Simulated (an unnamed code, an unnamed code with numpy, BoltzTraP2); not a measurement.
# Strain and the band edges of NaCl, part 2 of 2

Aim: how do the band edges of NaCl move and split under small strains?

unnamed code; DFT PBE, scalar-relativistic, plane waves, PAW.

So far. Step 7 (Strained cell: along z, -0.5 %): The run ends at a pressure of 1.19 GPa.

The database entry behind the starting cell differs from later determinations by our own check (an axis about 0.4 % short against later determinations), so it need not match the best structure at ambient conditions.

## 8. Strained cell: shear along [111], +0.5 %

A shear along [111] gives the trigonal potential and C44.

The cell differs from the one that the last finished run ended in (a 3.964 → 3.994 Å, b 3.964 → 3.994 Å, c 3.974 → 3.994 Å, α 59.9 → 59.3°, β 59.9 → 59.3°, γ 60.2 → 59.3°).

Contents of input.yaml:

```yaml
crystal:
  lattice:
    - [0.0281, 2.82405, 2.82405]
    - [2.82405, 0.0281, 2.82405]
    - [2.82405, 2.82405, 0.0281]
  atoms:
    - { symbol: Na, position: [0.0, 0.0, 0.0] }
    - { symbol: Cl, position: [0.5, 0.5, 0.5] }
kpoints:
  mp_grid: { grid: [6, 6, 6] }
hamiltonian:
  xc: pbe
scf:
  occupations: { method: gaussian, width: 0.01 }
  n_extra_bands: 8
output:
  forces: true
  stress: true
  eigenvalues: true
  eigenstates: { kpoints: [[0.0, 0.0, 0.0], [0.0, 0.0, 0.0]] }
  write_potential: true
  volumetric_format: npy
```

Run with:

```console
$ dft run input.yaml --threads 4 --pin off --max-ram 9216MiB --backend cpu --events-out ev --progress --plain --runs-dir out
```

Numbers of over 12 decimals in the logs are rounded to 6 here.

What it wrote:

```text
[...]
Crystal: 2 atoms, lattice volume = 44.373 Å³
Basis set: ecut = 420 eV, 875 PW (Γ), exchange–correlation on 54×54×54 points (8 copies of the dense FFT grid, shifted against one another)
Bands: 16, of which v1, the nominal top of the filled ones, is band 8 counted from 1 (7 counted from 0)
Symmetry: 12 space group operations
[...]
k-points: 32 of 216
[...]
k-point 0: bands = [... 4 lower, -11.4930, 1.1497, 1.2067, 1.2067, 6.3353, 12.0977, 12.2988, 12.2988, ... 4 higher]
  k-point 1: bands = [... 4 lower, -11.4095, 0.5878, 1.0866, 1.1331, 7.1549, 11.5021, 12.4117, 12.5778, ... 4 higher]
  k-point 2: bands = [... 4 lower, -11.2353, -0.3601, 0.9539, 0.9929, 8.2558, 11.3249, 12.2434, 12.3652, ... 4 higher]
  k-point 31: bands = [... 4 lower, -11.1600, -0.7790, 0.9516, 0.9516, 8.4996, 11.7967, 12.1805, 12.1805, ... 4 higher]
[key lines of the parts left out:]
SCF converged after 7 iterations
Free energy (F): -2569.548720 eV
Fermi energy:    3.770987 eV
P = ⅓ Tr σ = 1.0453 GPa (10.453 kbar)
```

Wall time 0.6 s (4 threads of Arm Neoverse V2, shared host); peak memory 0.28 GiB; 1.8 s of CPU time.

From the run's Fermi level; bands 1 to 8 are filled. Levels at the listed points:

| k1 | k2 | k3 | band 6 (eV) | band 7 (eV) | band 8 (eV) | band 9 (eV) | band 10 (eV) | band 11 (eV) |
| --- | --- | --- | --- | --- | --- | --- | --- | --- |
| 0 | 0 | 0 | -2.621 | -2.564 | -2.564 | 2.564 | 8.327 | 8.528 |
| 0 | 0 | 0 | -2.621 | -2.564 | -2.564 | 2.564 | 8.327 | 8.528 |

The run ends at a pressure of 1.05 GPa.

## 9. Strained cell: shear along [111], -0.5 %

The same strain reversed: the difference of the two runs gives the linear term.

The cell differs from the one that the last finished run ended in (a 3.994 → 3.954 Å, b 3.994 → 3.954 Å, c 3.994 → 3.954 Å, α 59.3 → 60.7°, β 59.3 → 60.7°, γ 59.3 → 60.7°).

Edit input.yaml of step 8 so:

```diff
@@ -2,5 +2,5 @@
   lattice:
-    - [0.0281, 2.82405, 2.82405]
-    - [2.82405, 0.0281, 2.82405]
-    - [2.82405, 2.82405, 0.0281]
+    - [-0.0281, 2.79595, 2.79595]
+    - [2.79595, -0.0281, 2.79595]
+    - [2.79595, 2.79595, -0.0281]
   atoms:
```

What it wrote:

```text
[...]
Crystal: 2 atoms, lattice volume = 44.373 Å³
Basis set: ecut = 420 eV, 887 PW (Γ), exchange–correlation on 54×54×54 points (8 copies of the dense FFT grid, shifted against one another)
Bands: 16, of which v1, the nominal top of the filled ones, is band 8 counted from 1 (7 counted from 0)
Symmetry: 12 space group operations
[...]
k-points: 32 of 216
[...]
k-point 0: bands = [... 4 lower, -11.4927, 1.1696, 1.1696, 1.2247, 6.3354, 12.1628, 12.1628, 12.3699, ... 4 higher]
  k-point 1: bands = [... 4 lower, -11.4111, 0.5687, 1.1025, 1.1477, 7.1522, 11.4501, 12.4461, 12.6190, ... 4 higher]
  k-point 2: bands = [... 4 lower, -11.2408, -0.3719, 0.9743, 1.0122, 8.2666, 11.2728, 12.2889, 12.4147, ... 4 higher]
  k-point 31: bands = [... 4 lower, -11.1357, -0.7524, 0.8867, 0.8867, 8.4291, 12.0108, 12.0157, 12.0157, ... 4 higher]
[key lines of the parts left out:]
SCF converged after 6 iterations
Free energy (F): -2569.548733 eV
Fermi energy:    3.780074 eV
P = ⅓ Tr σ = 1.0455 GPa (10.455 kbar)
```

Wall time 0.56 s (4 threads); peak memory 0.28 GiB; 1.7 s of CPU time.

From the run's Fermi level; bands 1 to 8 are filled. Levels at the listed points:

| k1 | k2 | k3 | band 6 (eV) | band 7 (eV) | band 8 (eV) | band 9 (eV) | band 10 (eV) | band 11 (eV) |
| --- | --- | --- | --- | --- | --- | --- | --- | --- |
| 0 | 0 | 0 | -2.611 | -2.611 | -2.555 | 2.555 | 8.383 | 8.383 |
| 0 | 0 | 0 | -2.611 | -2.611 | -2.555 | 2.555 | 8.383 | 8.383 |

The run ends at a pressure of 1.05 GPa.

## 10. Deformation potentials

Levels of different cells share no zero. Differences between bands need none; single edges are taken against the potential at the nuclei and a deep semicore band.

This step: DFT PBE, scalar-relativistic, plane waves, PAW (unnamed code with numpy post-processing).

Numbers from this step:

- bulk modulus: 28.4 GPa
- conduction volume potential: -2.027 eV, from the deepest semicore band
- valence volume potential: 1.898 eV, from the deepest semicore band
- C11: 58.1 GPa
- C12: 13.5 GPa
- C44: 12.6 GPa
- shear deformation potential b: 0.265 eV (Bir-Pikus, valence band at Γ)
- shear deformation potential d: -2.158 eV (Bir-Pikus, valence band at Γ)
- effective acoustic potentials: 2.03, 3.31 eV, electrons and holes, as the scattering model takes them: the volume part, with a shear part where a uniaxial potential or b and d were obtained; below cubic symmetry the r.m.s. over the strain directions that were run, each counted once
- volume deformation potential of the gap: -3.925 eV, dE_gap/dlnV
- pressure coefficient of the gap: 138.3 meV/GPa

Central differences at +-0.005; hydro per unit volume strain; trig: xy = yz = xz; mean over a degenerate set; potential at the nuclei: smooth potential under a Gaussian of 0.2 Å, mean over atoms; neither reference gives absolute potentials. Deformation, by row:

| strain | band | point | kx (Å⁻¹) | ky (Å⁻¹) | kz (Å⁻¹) | dE/d(strain), from the electrostatic potential at the nuclei (eV) | the same from the deepest semicore band (eV) | lowest branch less the mean (eV) | highest branch less the mean (eV) |
| --- | --- | --- | --- | --- | --- | --- | --- | --- | --- |
| hydro | conduction | Γ | 0 | 0 | 0 | -3.261 | -2.027 | - | - |
| hydro | valence | Γ | 0 | 0 | 0 | 0.664 | 1.898 | 0 | 0 |
| zz | conduction | Γ | 0 | 0 | 0 | -3.254 | -2.03 | - | - |
| zz | valence | Γ | 0 | 0 | 0 | 0.665 | 1.889 | -0.265 | 0.53 |
| trig | conduction | Γ | 0 | 0 | 0 | 0.007 | -0.018 | - | - |
| trig | valence | Γ | 0 | 0 | 0 | -0.002 | -0.027 | -7.476 | 3.738 |

One per cent more volume, by uniform scaling, moves the gap of 5.15 eV by -39 meV.

## 11. Summary of results

| Quantity | Value |
| --- | --- |
| bulk modulus | 28.4 GPa |
| conduction volume potential | -2.027 eV, from the deepest semicore band |
| valence volume potential | 1.898 eV, from the deepest semicore band |
| C11 | 58.1 GPa |
| C12 | 13.5 GPa |
| C44 | 12.6 GPa |
| shear deformation potential b | 0.265 eV (Bir-Pikus, valence band at Γ) |
| shear deformation potential d | -2.158 eV (Bir-Pikus, valence band at Γ) |
| effective acoustic potentials | 2.03, 3.31 eV, electrons and holes, as the scattering model takes them: the volume part, with a shear part where a uniaxial potential or b and d were obtained; below cubic symmetry the r.m.s. over the strain directions that were run, each counted once |
| volume deformation potential of the gap | -3.925 eV, dE_gap/dlnV |
| pressure coefficient of the gap | 138.3 meV/GPa |

In words: The gap changes by -3.92 eV per unit of uniform volume strain, and by 138 meV per GPa of hydrostatic pressure. Uniform shrinking of the cell opens the gap. Differences between bands need no reference. Shifts of a single edge depend on the reference, and neither one used here is absolute. The cell is held at the given size, where this functional leaves a pressure of 1.0 GPa; gaps, masses and elastic constants belong to that cell. Without spin–orbit coupling the valence top is threefold; the coupling would split off one band and change the heavy-hole masses.

[Launcher and loader lines and one remark on files are left out of these logs.]

[Logs are printed without paths, hosts, clocks, repeated set-up lines and the standing remarks that a program may print on its own settings, such as how far it seeks lower states.]

[Hosts, paths, dates, database ids (printed as entryN), source tags and the programs' standing remarks are cut or masked in the printed files.]
